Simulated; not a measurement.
# Optical spectrum of PbSe (Clausthalite), level by level

Aim: to see which settings the spectrum of PbSe (Clausthalite) depends on, and what each costs.

Calculated with an electronic-structure code; DFT, PBE, plane-wave PAW, default files, scalar-relativistic, independent-particle optical response without local fields.

## Step 1: The starting structure

The structure is cubic, space group Fm-3m (No. 225). Conventional cell: a = 6.121 Å, b = 6.121 Å, c = 6.121 Å, α = 90.00°, β = 90.00°, γ = 90.00°. Pb has 6 Se at 3.06 Å nearest. Se has 6 Pb at 3.06 Å nearest. Farther neighbours and most contacts between anions are not listed.

As a file:

```cif
data_structure
_symmetry_space_group_name_H-M 'P 1'
_symmetry_Int_Tables_number 1
_cell_length_a 4.3284
_cell_length_b 4.3284
_cell_length_c 4.3284
_cell_angle_alpha 60.000
_cell_angle_beta 60.000
_cell_angle_gamma 60.000
_cell_volume 57.34
loop_
_atom_site_label
_atom_site_type_symbol
_atom_site_fract_x
_atom_site_fract_y
_atom_site_fract_z
_atom_site_occupancy
Pb1 Pb 0.00000 0.00000 0.00000 1
Se2 Se 0.50000 0.50000 0.50000 1
```

## Step 2: Spectrum

With the density converged, the vertical transitions are summed over the zone.

The input, input.yaml:

```yaml
crystal:
  lattice:
    - [0.0, 3.06065, 3.06065]
    - [3.06065, 0.0, 3.06065]
    - [3.06065, 3.06065, 0.0]
  atoms:
    - { symbol: Pb, position: [0.0, 0.0, 0.0] }
    - { symbol: Se, position: [0.5, 0.5, 0.5] }
kpoints:
  mp_grid: { grid: [6, 6, 6] }
scf:
  occupations: { method: gaussian, width: 0.02 }
hamiltonian:
  xc: pbe
  pseudopotentials: { kind: paw }
output:
  optics:
    e_range: [0, 22]
    de: 0.05
    sigma: 0.1
    nscf_kmesh: { grid: [10, 10, 10] }
    bands: { spectra_wanted_up_to: 22 }
```

Run with:

```sh
$ dft run input.yaml --threads 4 --pin off --max-ram 8192MiB --backend cpu --events-out ev --progress --plain --runs-dir out
```

Numbers of over 12 decimals in the logs are rounded to 6 here.

Output:

```text
[...]
Crystal: 2 atoms, lattice volume = 57.342 Å³
Basis set: ecut = 420 eV, 1139 PW (Γ)
Bands: 19, of which v1, the nominal top of the filled ones, is band 15 counted from 1 (14 counted from 0)
[...]
Space group: Fm-3m (ITA 225), of the structure as read, at distance tolerance 3.9e-5 Å
k-points: 16 of 216
[...]
preconditioner: auto → none  [insulator: Δε(μ)=0.288 eV  Ē_g=15.328 eV  σ=0.020 eV  W_gap=1.00  n_scr=14 (ndim 8)  ℏωp=21.9 eV  f_vac=0.019  D(μ)=0.00/eV (n_scr^D=0)  ε∞_Penn≈3.0]
[...]
SCF 1 converged in 10 iterations: F = -17376.605996 eV  dr2 = 3.51e-14
[...]
SCF converged after 10 iterations
Free energy (F): -17376.605996 eV
[...]
Fermi energy:    9.175880 eV
[...]
(head of the table of spectra)
# eps_inf(xx yy zz) = 22.885159 22.885159 22.885159
# eps_inf_bands = all
# eps_inf_summed_bands(xx yy zz) = 22.837501 22.837501 22.837501
# eps_inf_completed(xx yy zz) = 22.885159 22.885159 22.885159
# k_sum = mesh_cells
# eps2_relative_error = 0.0029
# eps_inf_relative_error = 0.0037
# f_sum_n_eff(xx yy zz) = 20.841272 20.841272 20.841272 of n_electrons = 30.000000
# f_sum_n_eff_momentum_only(xx yy zz) = 13.433589 13.433589 13.433589
# n_bands = 49
# n_bands_set_by = photon_energy
# valid_up_to_ev = 33.242445
# evaluated_top_ev = 83.400000
# all_electron_strengths = true
# band_completion = completed
# lanczos_steps = 6
# wanted_up_to_ev = 22.000000
# change_inside_cells = 0.0003 (estimated)
```

Run time: 9.6 s. Hardware: 4 threads of Arm Neoverse V1, shared host; peak memory 0.81 GiB.

Numbers from this step:

* electronic dielectric constant ε∞, mean over x, y and z (by symmetry where fewer were run): 22.89
* absorption onset, first axis (α over 10⁴ cm⁻¹, or the direct gap if that lies higher): 0.5418 eV
* main peak of Im epsilon, first axis: 2.546 eV
* centre of weight of the strongest loss peak in the window: 14.91 eV
* photocurrent from vertical transitions in a film 500 nm thick on a perfect mirror (two passes), AM1.5G, no front reflection, all carriers collected: 64.36 mA/cm²
* least direct gap on the mesh: 0.2874 eV
* bands summed: 49
* spectra valid up to: 33.24 eV
* program's estimate of the k-sum error in Im epsilon: 0.29 %
* electrons in the f-sum: 20.84

Table of Im ε, any direction by photon energy; read off at these points:

photon energy (eV), Im ε, any direction and a bar:
```
      0.0        0.0 
      0.5        1.7 #
      1.0        4.3 ##
      1.5       10.9 ######
      2.0       24.7 ##############
      2.5       52.2 ##############################
      3.0       24.0 ##############
      3.5       14.7 ########
      4.0        8.2 #####
      4.5        4.9 ###
      5.0        3.4 ##
      5.5        2.8 ##
      6.0        2.5 #
      6.5        2.7 ##
      7.0        4.2 ##
      7.5        2.9 ##
      8.0        4.8 ###
      8.5        2.9 ##
      9.0        2.1 #
      9.5        2.2 #
     10.0        2.1 #
     10.5        1.8 #
     11.0        1.6 #
     11.5        1.3 #
     12.0        1.1 #
     12.5        0.9 #
     13.0        0.8 
     13.5        0.6 
     14.0        0.4 
     14.5        0.4 
     15.0        0.3 
     15.5        0.3 
     16.0        0.3 
     16.5        0.3 
     17.0        0.3 
     17.5        0.3 
     18.0        0.5 
     18.5        0.6 
     19.0        0.6 
     19.5        0.5 
     20.0        0.5 
     20.5        0.5 
     21.0        0.7 
     21.5        0.4 
     22.0        0.3
```

The Im ε, any direction has its highest peak at 2.55 eV. 

## Step 3: Sum at the mesh points, 10×10×10

How good is the plain sum over mesh points?

Changes to input.yaml since step 2:

```diff
@@ -21,2 +21,3 @@
     nscf_kmesh: { grid: [10, 10, 10] }
+    kdotp_interpolation: "off"
     bands: { spectra_wanted_up_to: 22 }
```

Output:

```text
[...]
Crystal: 2 atoms, lattice volume = 57.342 Å³
Basis set: ecut = 420 eV, 1139 PW (Γ)
Bands: 19, of which v1, the nominal top of the filled ones, is band 15 counted from 1 (14 counted from 0)
[...]
k-points: 16 of 216
[...]
SCF 1 converged in 10 iterations: F = -17376.605996 eV  dr2 = 3.51e-14
[...]
SCF converged after 10 iterations
Free energy (F): -17376.605996 eV
[...]
Fermi energy:    9.175880 eV
[...]
(head of the table of spectra)
# eps_inf(xx yy zz) = 28.106644 28.106644 28.106644
# eps_inf_bands = all
# eps_inf_summed_bands(xx yy zz) = 28.058986 28.058986 28.058986
# eps_inf_completed(xx yy zz) = 28.106644 28.106644 28.106644
# k_sum = mesh_points (output.optics.kdotp_interpolation: off)
# eps_inf_relative_error = 0.2774
# f_sum_n_eff(xx yy zz) = 20.783073 20.783073 20.783073 of n_electrons = 30.000000
# f_sum_n_eff_momentum_only(xx yy zz) = 13.442531 13.442531 13.442531
# n_bands = 49
# n_bands_set_by = photon_energy
# valid_up_to_ev = 33.349588
# evaluated_top_ev = 82.950000
# all_electron_strengths = true
# band_completion = completed
# lanczos_steps = 6
# wanted_up_to_ev = 22.000000
```

Wall time 4.6 s (4 threads); peak memory 0.42 GiB; 16 s of CPU time.

This step gave:

* electronic dielectric constant ε∞, mean over x, y and z (by symmetry where fewer were run): 28.11
* centre of weight of the strongest loss peak in the window: 15.05 eV
* spectra valid up to: 33.35 eV
* electrons in the f-sum: 20.78

The sum runs over mesh points 0.18 Å⁻¹ apart with no interpolation, so peaks are partly noise of the mesh and static values carry its error.

The Im ε has structure finer than the step of the table below, so its rows give means over 1 eV, whole bins alone (the curve runs from 0 to 22 eV). Peaks (eV: height): base run 2.5: 52.8; sum at the mesh points, 10×10×10 0.3: 16.1, 2.0: 27.5, 2.4: 95.9, 3.2: 26.9.

The runs together. Im ε against photon energy; means over each step:

```csv
photon energy (eV),base run,"sum at the mesh points, 10×10×10"
1,4.90,4.22
2,27.5,32.5
3,29.3,22.7
4,8.75,9.40
5,3.56,3.66
6,2.59,2.71
7,3.11,2.97
8,3.79,3.80
9,2.42,2.37
10,2.04,2.08
11,1.53,1.51
12,1.15,1.19
13,0.811,0.849
14,0.463,0.456
15,0.345,0.340
16,0.323,0.331
17,0.310,0.280
18,0.503,0.536
19,0.623,0.600
20,0.465,0.456
21,0.549,0.568
```

ε∞ goes from 22.9 to 28.1, the least direct gap stays at 0.287 eV and the centre of weight of the strongest loss peak goes from 14.9 to 15.1 eV, in 48 % of the base run's time.

## Step 4: Norm-conserving files

Norm-conserving potentials need a higher cutoff and treat the core region otherwise than PAW, so they check the potentials.

This step: DFT, PBE, plane waves, norm-conserving files, scalar-relativistic, independent-particle optical response without local fields.

Changes to input.yaml since step 3:

```diff
@@ -14,3 +14,3 @@
   xc: pbe
-  pseudopotentials: { kind: paw }
+  pseudopotentials: { kind: nc }
 output:
@@ -21,3 +21,2 @@
     nscf_kmesh: { grid: [10, 10, 10] }
-    kdotp_interpolation: "off"
     bands: { spectra_wanted_up_to: 22 }
```

Output:

```text
[...]
Crystal: 2 atoms, lattice volume = 57.342 Å³
Basis set: ecut = 1170.089609 eV, 5161 PW (Γ)
Bands: 19, of which v1, the nominal top of the filled ones, is band 15 counted from 1 (14 counted from 0)
[...]
k-points: 16 of 216
[...]
SCF 1 converged in 7 iterations: F = -5554.816121 eV  dr2 = 6.88e-9
[...]
SCF converged after 7 iterations
Free energy (F): -5554.816121 eV
[...]
Fermi energy:    9.639544 eV
[...]
(head of the table of spectra)
# eps_inf(xx yy zz) = 22.743767 22.743767 22.743767
# eps_inf_bands = all
# eps_inf_summed_bands(xx yy zz) = 22.679348 22.679348 22.679348
# eps_inf_completed(xx yy zz) = 22.743767 22.743767 22.743767
# k_sum = mesh_cells
# eps2_relative_error = 0.0030
# eps_inf_relative_error = 0.0037
# f_sum_n_eff(xx yy zz) = 22.266472 22.266472 22.266472 of n_electrons = 30.000000
# f_sum_n_eff_momentum_only(xx yy zz) = 19.783668 19.783668 19.783668
# n_bands = 50
# n_bands_set_by = photon_energy
# valid_up_to_ev = 33.956815
# evaluated_top_ev = 85.000000
# band_completion = completed
# lanczos_steps = 12
# wanted_up_to_ev = 22.000000
# change_inside_cells = 0.0003 (estimated)
```

The job ended after 22 s (4 threads; peak memory 1.1 GiB; 85 s of CPU time).

Read-outs, printed or worked out from the files:

```
electronic dielectric constant ε∞, mean over x, y and z (by symmetry where fewer were run)                                                          : 22.74
absorption onset, first axis (α over 10⁴ cm⁻¹, or the direct gap if that lies higher)                                                               : 0.5450 eV
main peak of Im epsilon, first axis                                                                                                                 : 2.552 eV
centre of weight of the strongest loss peak in the window                                                                                           : 14.77 eV
photocurrent from vertical transitions in a film 500 nm thick on a perfect mirror (two passes), AM1.5G, no front reflection, all carriers collected : 64.28 mA/cm²
least direct gap on the mesh                                                                                                                        : 0.2917 eV
bands summed                                                                                                                                        : 50
spectra valid up to                                                                                                                                 : 33.96 eV
program's estimate of the k-sum error in Im epsilon                                                                                                 : 0.3 %
electrons in the f-sum                                                                                                                              : 22.27
```

The Im ε has structure finer than the step of the table below, so its rows give means over 1 eV, whole bins alone (the curve runs from 0 to 22 eV). Peaks (eV: height): base run 2.5: 52.8; norm-conserving files 2.5: 52.6.

The runs together. Im ε against photon energy; means over each step:

```csv
photon energy (eV),base run,norm-conserving files
1,4.90,4.83
2,27.5,27.1
3,29.3,29.3
4,8.75,8.76
5,3.56,3.55
6,2.59,2.58
7,3.11,3.08
8,3.79,3.74
9,2.42,2.39
10,2.04,2.01
11,1.53,1.50
12,1.15,1.13
13,0.811,0.792
14,0.463,0.448
15,0.345,0.332
16,0.323,0.311
17,0.310,0.301
18,0.503,0.493
19,0.623,0.625
20,0.465,0.469
21,0.549,0.555
```

ε∞ goes from 22.9 to 22.7, the least direct gap goes from 0.287 to 0.292 eV, the onset goes from 0.542 to 0.545 eV and the main peak stays at 2.55 eV, at 2.3 times the base run's time.

## Step 5: The ladder

Times are for 4 threads of Arm Neoverse V1, shared host. The series side by side:

```csv
no.,run,"electronic dielectric constant ε∞, mean over x, y and z (by symmetry where fewer were run)",centre of weight of the strongest loss peak in the window (eV),least direct gap on the mesh (eV),time,memory (GiB)
1,spectrum,22.89,14.91,0.2874,9.6 s,0.81
2,"sum at the mesh points, 10×10×10 (k not converged)",28.11,15.05,0.2874,4.6 s,0.42
3,norm-conserving files,22.74,14.77,0.2917,22 s,1.1
```

## Step 6: What came out

| Property | Result |
| --- | --- |
| electronic dielectric constant ε∞, mean over x, y and z (by symmetry where fewer were run) (independent particles) | 22.9 |
| absorption onset, first axis (α over 10⁴ cm⁻¹, or the direct gap if that lies higher) | 0.542 eV |
| main peak of Im epsilon, first axis | 2.55 eV |
| centre of weight of the strongest loss peak in the window, first axis | 14.9 eV |
| photocurrent from vertical transitions in a film 500 nm thick on a perfect mirror (two passes), AM1.5G, no front reflection, all carriers collected | 64.4 mA/cm² |

What this shows: ε∞ moves most in “sum at the mesh points, 10×10×10” (+23 %). It changes by under 1 % in “norm-conserving files”. The absorption coefficient passes 10⁴ cm⁻¹ at 0.54 eV, in the infrared, so it absorbs across the visible. Across the runs of step 5 the electronic dielectric constant ε∞, mean over x, y and z (by symmetry where fewer were run) runs from 22.7 (norm-conserving files) to 28.1 (sum at the mesh points, 10×10×10 (k not converged)), while the wall time spans a factor of 4.7. Excitons and phonon-assisted transitions are missing, and so are local fields; PBE gaps are as a rule too small, which pulls the onset down and ε∞ up, while the missing spin-orbit coupling works the other way with such heavy atoms. In the base run ε includes the program's bounded estimate of what the bands above those summed add. Spin-orbit coupling is left out although heavy atoms are present.

[Logs are printed without paths, hosts, clocks, repeated set-up lines and the standing remarks that a program may print on its own settings, such as how far it seeks lower states.]

[Hosts, paths, dates, database ids (printed as entryN), source tags and the programs' standing remarks are cut or masked in the printed files.]
